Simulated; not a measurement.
# Optical spectrum of TiBr (model structure), level by level

How far do the settings move the optical read-outs of TiBr (model structure)? The cell was made here by substitution or stacking, whether or not such a phase is known.

Main program and level: unnamed code; DFT, PBE, plane-wave PAW, default files, scalar-relativistic, independent-particle optical response without local fields.

## Step 1: Starting point

The cell holds 4 atoms: 2 Br and 2 Ti. Its edges and angles: a = 3.296 Å, b = 3.296 Å, c = 35.902 Å, α = 90.0°, β = 90.0°, γ = 120.0°. All Zr replaced by Ti in a single layer of ZrBr. Vacuum lies along c. The height across the vacuum is the one that the program set for its solve, not the one typed.

## Step 2: Relaxation

The structure was built or cut out here, so it is relaxed before any spectrum is computed.

This step: DFT, PBE, plane-wave PAW, default files, scalar-relativistic, relaxation.

The input, input.yaml:

```yaml
crystal:
  lattice:
    - [3.29630503, 0.0, 0.0]
    - [-1.64815252, 2.85468389, 0.0]
    - [0.0, 0.0, 22.34130055]
  atoms:
    - { symbol: Br, position: [0.0, 0.0, 0.3645758] }
    - { symbol: Br, position: [0.33333333, 0.66666667, 0.6354242] }
    - { symbol: Ti, position: [0.0, 0.0, 0.55268295] }
    - { symbol: Ti, position: [0.33333333, 0.66666667, 0.44731705] }
  periodic: [true, true, false]
kpoints:
  mp_grid: { grid: [9, 9, 1] }
scf:
  occupations: { method: fermi_dirac, width: 0.05 }
hamiltonian:
  xc: pbe
  pseudopotentials: { kind: paw }
output:
  forces: true
  stress: true
relax:
  f_tol: 0.02
  max_steps: 50
  cell: {}
```

On the command line:

```bash
$ dft run input.yaml --threads 4 --pin off --max-ram 8192MiB --backend cpu --events-out ev --progress --plain --runs-dir out
```

Numbers of over 12 decimals in the logs are rounded to 6 here.

Output:

```text
[...]
cell:  # Å, volume = 339.5972 Å³
    - [3.304883, 2.8942638357781575e-9, 0]
    - [-1.652442, 2.862113, 0]
    - [0, 0, 35.902211]
  atoms:
    - { symbol: Br, position: [-2.0193729867275837e-17, -2.650967213609587e-17, 0.230500] }
    - { symbol: Br, position: [0.333333, 0.666667, 0.391782] }
    - { symbol: Ti, position: [-1.7418119049690062e-17, -2.0958450496714134e-17, 0.341592] }
    - { symbol: Ti, position: [0.333333, 0.666667, 0.280690] }
[key lines of the parts left out:]
SCF converged after 7 iterations
Free energy (F): -10568.650588 eV
Fermi energy:    -4.087347 eV
P = ½ c Tr σ = 0.0217 N/m
```

Elapsed: 6.6 s, on 4 threads of Intel Xeon 6975P-C (Granite Rapids), shared host; peak memory 0.72 GiB; 23 s of CPU time.

With the open boundary the program solves in a cell lengthened to 35.9 Å along the normal; volumes below are of that cell.

The steps of the relaxation:

```
step  energy less that of the first step (eV)  largest force component (eV/Å)  volume (Å³)
   1                                   0.0000                          0.4328       337.84
   2                                   0.0245                          1.4698       337.55
   3                                  -0.0885                          0.1817       340.16
   4                                  -0.0965                          0.0558       339.38
   5                                  -0.0969                          0.0016       339.60
  6*                                  -0.0970                          0.0017       339.60
```

Relaxation steps marked * repeat the geometry before them on a plane-wave basis chosen anew for their cell, so energy and pressure can jump there. Relaxation step 2 was tried and not accepted.

Forces are held to the 12 operations that the run works with; a distortion that breaks them can't arise in this run.

```
cell as run  before  after  change
      a (Å)   3.296  3.305  +0.3 %
      b (Å)   3.296  3.305  +0.3 %
```

The atoms that moved most (Å, along periodic axes as changes of fractional coordinates times the final cell, across vacuum about the mean position):

```
atom     dx     dy      dz  length
 Br1  0.000  0.000   0.130   0.130
 Br2  0.000  0.000  -0.130   0.130
 Ti3  0.000  0.000  -0.084   0.084
 Ti4  0.000  0.000   0.084   0.084
```

The relaxed structure:

```cif
data_structure
_symmetry_space_group_name_H-M 'P 1'
_symmetry_Int_Tables_number 1
_cell_length_a 3.3049
_cell_length_b 3.3049
_cell_length_c 35.9022
_cell_angle_alpha 90.000
_cell_angle_beta 90.000
_cell_angle_gamma 120.000
_cell_volume 339.60
loop_
_atom_site_label
_atom_site_type_symbol
_atom_site_fract_x
_atom_site_fract_y
_atom_site_fract_z
_atom_site_occupancy
Br1 Br 0.00000 0.00000 0.23050 1
Br2 Br 0.33333 0.66667 0.39178 1
Ti3 Ti 0.00000 0.00000 0.34159 1
Ti4 Ti 0.33333 0.66667 0.28069 1
```

The relaxation ends with a largest force component of 0.0017 eV/Å.

## Step 3: Spectrum

With the density converged, the vertical transitions are summed over the zone.

This step: DFT, PBE, plane-wave PAW, default files, scalar-relativistic, independent-particle optical response without local fields.

The input, input.yaml:

```yaml
crystal:
  lattice:
    - [3.3048834522, 2.9e-09, 0.0]
    - [-1.6524417286, 2.8621130247, 0.0]
    - [0.0, 0.0, 20.79]
  atoms:
    - { symbol: Br, position: [0.0, 0.0, 0.3607413016] }
    - { symbol: Br, position: [0.3333333333, 0.6666666667, 0.6392586984] }
    - { symbol: Ti, position: [0.0, 0.0, 0.5525860815] }
    - { symbol: Ti, position: [0.3333333333, 0.6666666667, 0.4474139185] }
kpoints:
  mp_grid: { grid: [12, 12, 1] }
scf:
  occupations: { method: fermi_dirac, width: 0.05 }
hamiltonian:
  xc: pbe
  pseudopotentials: { kind: paw }
output:
  optics:
    e_range: [0, 12]
    de: 0.05
    sigma: 0.1
    drude_damping: 0.03
    nscf_kmesh: { grid: [21, 21, 1] }
    bands: { spectra_wanted_up_to: 12 }
```

Output:

```text
[...]
Crystal: 4 atoms, lattice volume = 196.652 Å³
Basis set: ecut = 420 eV, 3885 PW (Γ)
Bands: 23, of which v1, the nominal top of the filled ones, is band 19 counted from 1 (18 counted from 0)
[...]
k-points: 19 of 144
[...]
SCF 1 converged in 10 iterations: F = -10568.652169 eV  dr2 = 1.08e-12
[...]
SCF converged after 10 iterations
Free energy (F): -10568.652169 eV
[...]
Fermi energy:    1.848459 eV
[...]
(head of the table of spectra)
# intraband_term = drude
# n_periodic_directions = 2
# eps1_interband_at_0(xx yy zz xy xz yz) = 47.306074 47.306074 7.905890 0.000000 -0.000000 0.000000
# eps1_interband_at_0_completed(xx yy zz) = 47.329657 47.329657 7.927711
# k_sum = mesh_cells
# eps2_relative_error = 0.0030
# drude_weight_relative_error = 0.0112
# eps1_interband_at_0_relative_error = 0.0080
# f_sum_interband_n_eff(xx yy zz) = 26.629703 26.629703 27.082555
# f_sum_interband_n_eff_momentum_only(xx yy zz) = 22.645711 22.645711 23.000938
# fermi_ev = 1.847943
# fermi_mp_grid = 21 21 1
# fermi_mp_shift = 0 0 0
# occupation_method = fermi_dirac
# smearing_width_ev = 5e-2
# drude_damping_ev = 3e-2
# drude_plasma_energy_squared_ev2(xx yy zz xy xz yz) = 1.216366 1.216366 0.000000 0.000000 0.000000 0.000000
# drude_plasma_energy_ev(xx yy zz) = 1.102890 1.102890 0.000000
# f_sum_intraband_n_eff(xx yy zz) = 0.173479 0.173479 0.000000
# f_sum_n_eff(xx yy zz) = 26.803182 26.803182 27.082555 of n_electrons = 38.000000
```

It took 23 s on 4 threads; peak memory 1.6 GiB; 88 s of CPU time.

Read-outs, printed or worked out from the files:

```
strongest absorbance peak                           : 10.39 eV
peak absorbance                                     : 23.44 %
bands summed                                        : 64
spectra valid up to                                 : 18.30 eV
program's estimate of the k-sum error in Im epsilon : 0.3 %
electrons in the f-sum                              : 26.80
```

The absorbance of the free sheet, E ∥ x or y has structure finer than the step of the table below, so its rows give means over 0.25 eV, whole bins alone (the curve runs from 0.3 to 12 eV). Peaks (eV: height): 1.350: 18.4, 3.250: 20.3, 4.150: 13.6, 7.100: 13.5, 8.850: 16.5, 10.400: 23.4, 11.750: 15.2.

Absorbance of the free sheet, E ∥ x or y against photon energy; means over each step:

photon energy (eV), absorbance of the free sheet, E ∥ x or y (%) and a bar from the least value:
```
     0.50        4.2 
     0.75        5.5 ##
     1.00        8.4 #######
     1.25       14.4 #################
     1.50       12.1 #############
     1.75        5.1 #
     2.00        5.8 ###
     2.25        4.2 
     2.50        5.4 ##
     2.75        8.5 #######
     3.00       13.2 ###############
     3.25       18.1 #######################
     3.50        9.5 #########
     3.75       10.9 ###########
     4.00       11.3 ############
     4.25       10.8 ###########
     4.50        8.6 #######
     4.75        7.7 ######
     5.00        7.1 #####
     5.25        9.8 #########
     5.50        7.8 ######
     5.75        7.0 #####
     6.00        8.0 ######
     6.25        9.3 ########
     6.50       12.0 #############
     6.75       11.9 #############
     7.00       13.0 ##############
     7.25       11.2 ############
     7.50        7.9 ######
     7.75        7.0 #####
     8.00        8.0 ######
     8.25        9.7 #########
     8.50       12.5 ##############
     8.75       15.0 ##################
     9.00       14.8 #################
     9.25       11.3 ############
     9.50       10.0 #########
     9.75       14.0 ################
    10.00       18.8 ########################
    10.25       22.5 ##############################
    10.50       21.5 ############################
    10.75       19.0 ########################
    11.00       19.9 ##########################
    11.25       17.0 #####################
    11.50       12.9 ##############
    11.75       14.7 #################
```

## Step 4: Spin-orbit coupling

Does spin-orbit coupling matter here? It needs spinor wave functions, so it costs several times more.

This step: DFT, PBE, plane-wave PAW, default files, with spin-orbit coupling, independent-particle optical response without local fields.

Changes to input.yaml since step 3:

```diff
@@ -16,3 +16,6 @@
   xc: pbe
-  pseudopotentials: { kind: paw }
+  pseudopotentials: { kind: paw_fr }
+magnetization:
+  noncollinear: true
+  spin_orbit: true
 output:
```

Output:

```text
[...]
Crystal: 4 atoms, lattice volume = 196.652 Å³
Basis set: ecut = 420 eV, 3885 PW (Γ)
Bands: 46, of which v1, the nominal top of the filled ones, is band 38 counted from 1 (37 counted from 0)
[...]
k-points: 19 of 144
[...]
SCF 1 converged in 13 iterations: F = -10569.511017 eV  dr2 = 6.22e-12
[...]
SCF converged after 13 iterations
Magnetization: |M| = 0.0000 μB,  M = (+0.0000, +0.0000, +0.0000) μB
[...]
Free energy (F): -10569.511017 eV
[...]
Fermi energy:    1.852362 eV
[...]
(head of the table of spectra)
# intraband_term = drude
# n_periodic_directions = 2
[...]
# eps1_interband_at_0_completed(xx yy zz) = 48.361066 48.361066 7.926942
# k_sum = mesh_cells
# eps2_relative_error = 0.0030
# drude_weight_relative_error = 0.0121
# eps1_interband_at_0_relative_error = 0.0077
# f_sum_interband_n_eff(xx yy zz) = 26.564292 26.564292 27.015153
# f_sum_interband_n_eff_momentum_only(xx yy zz) = 22.578964 22.578964 22.930586
# fermi_ev = 1.851855
# fermi_mp_grid = 21 21 1
# fermi_mp_shift = 0 0 0
# occupation_method = fermi_dirac
# smearing_width_ev = 5e-2
# drude_damping_ev = 3e-2
[...]
# drude_plasma_energy_ev(xx yy zz) = 1.098538 1.098538 0.000000
# f_sum_intraband_n_eff(xx yy zz) = 0.172113 0.172113 0.000000
# f_sum_n_eff(xx yy zz) = 26.736405 26.736405 27.015153 of n_electrons = 38.000000
```

The job ended after 3.4 min (4 threads; peak memory 3 GiB; 11 min of CPU time).

Numbers from this step:

| Quantity | Value |
| --- | --- |
| strongest absorbance peak | 10.38 eV |
| peak absorbance | 23.08 % |
| bands summed | 126 |
| spectra valid up to | 18.11 eV |
| electrons in the f-sum | 26.74 |

The absorbance of the free sheet has structure finer than the step of the table below, so its rows give means over 0.25 eV, whole bins alone (the curve runs from 0.3 to 12 eV). Peaks (eV: height): base run 1.350: 18.4, 3.250: 20.3, 4.150: 13.6, 7.100: 13.5, 8.850: 16.5, 10.400: 23.4, 11.750: 15.2; spin-orbit coupling 1.350: 18.3, 3.250: 20.1, 4.100: 13.5, 7.050: 13.5, 8.850: 16.4, 10.400: 23.0, 11.700: 15.6.

The runs together. Absorbance of the free sheet against photon energy; means over each step:

```
photon energy (eV)  base run (%)  spin-orbit coupling (%)
              0.50          4.22                     4.24
              0.75          5.46                     5.48
              1.00          8.35                     8.36
              1.25          14.4                     14.4
              1.50          12.1                     12.1
              1.75          5.08                     5.11
              2.00          5.76                     5.81
              2.25          4.23                     4.29
              2.50          5.36                     5.49
              2.75          8.54                     8.49
              3.00          13.2                     13.2
              3.25          18.1                     18.0
              3.50          9.45                     9.51
              3.75          10.9                     11.1
              4.00          11.3                     11.9
              4.25          10.8                     10.4
              4.50          8.60                     8.00
              4.75          7.72                     7.83
              5.00          7.14                     7.35
              5.25          9.81                     9.39
              5.50          7.79                     8.16
              5.75          7.00                     7.11
              6.00          7.98                     7.95
              6.25          9.34                     9.41
              6.50          12.0                     11.7
              6.75          11.9                     12.0
              7.00          13.0                     13.0
              7.25          11.2                     10.9
              7.50          7.89                     8.16
              7.75          7.04                     7.10
              8.00          7.96                     8.17
              8.25          9.69                     9.92
              8.50          12.5                     12.5
              8.75          15.0                     15.0
              9.00          14.8                     14.7
              9.25          11.3                     11.3
              9.50          9.98                     10.1
              9.75          14.0                     14.1
             10.00          18.8                     19.0
             10.25          22.5                     22.3
             10.50          21.5                     21.3
             10.75          19.0                     19.2
             11.00          19.9                     19.4
             11.25          17.0                     16.5
             11.50          12.9                     13.1
             11.75          14.7                     15.0
```

The strongest peak stays at 10.4 eV, at 8.9 times the base run's time.

## Step 5: One more variant

In this try the input is made faulty on purpose, to show what that does.

This step: DFT, PBE, plane-wave PAW, default files, scalar-relativistic, independent-particle optical response without local fields.

input.yaml, the sections that differ from step 4:

```yaml
crystal:
  lattice:
    - [3.3048834522, 2.9e-09, 0.0]
    - [-1.6524417286, 2.8621130247, 0.0]
    - [0.0, 0.0, 20.79]
  atoms:
    - { symbol: Xx, position: [0.0, 0.0, 0.3607413016] }
    - { symbol: Br, position: [0.3333333333, 0.6666666667, 0.6392586984] }
    - { symbol: Ti, position: [0.0, 0.0, 0.5525860815] }
    - { symbol: Ti, position: [0.3333333333, 0.6666666667, 0.4474139185] }
scf:
  occupations: { method: fermi_dirac, width: 0.05 }
  max_iter: 100
hamiltonian:
  xc: pbe
  pseudopotentials: { kind: paw }
# kpoints, output: as in step 4
# magnetization: removed
```

Output:

```text
Error: YAML parse error: error: line 7 column 17: `Xx` is not an element symbol (H … Og, case-exact)
 --> <input>:7:17
  |
5 |     - [0.0, 0.0, 20.79]
6 |   atoms:
7 |     - { symbol: Xx, position: [0.0, 0.0, 0.3607413016] }
  |                 ^ `Xx` is not an element symbol (H … Og, case-exact)
8 |     - { symbol: Br, position: [0.3333333333, 0.6666666667, 0.6392586984] }
9 |     - { symbol: Ti, position: [0.0, 0.0, 0.5525860815] }
  |
```

Elapsed: 0.02 s, on 4 threads; peak memory 0.027 GiB.

The run ended with an error.

The program's message: “Error: YAML parse error: error: line 7 column 17: `Xx` is not an element symbol (H … Og, case-exact)”

The change that led to it: crystal.atoms[0].symbol = "Xx".

The base run's input doesn't have this fault.

[end of part 1 of 2]

[Logs are printed without paths, hosts, clocks, repeated set-up lines and the standing remarks that a program may print on its own settings, such as how far it seeks lower states.]

[Hosts, paths, dates, database ids (printed as entryN), source tags and the programs' standing remarks are cut or masked in the printed files.]
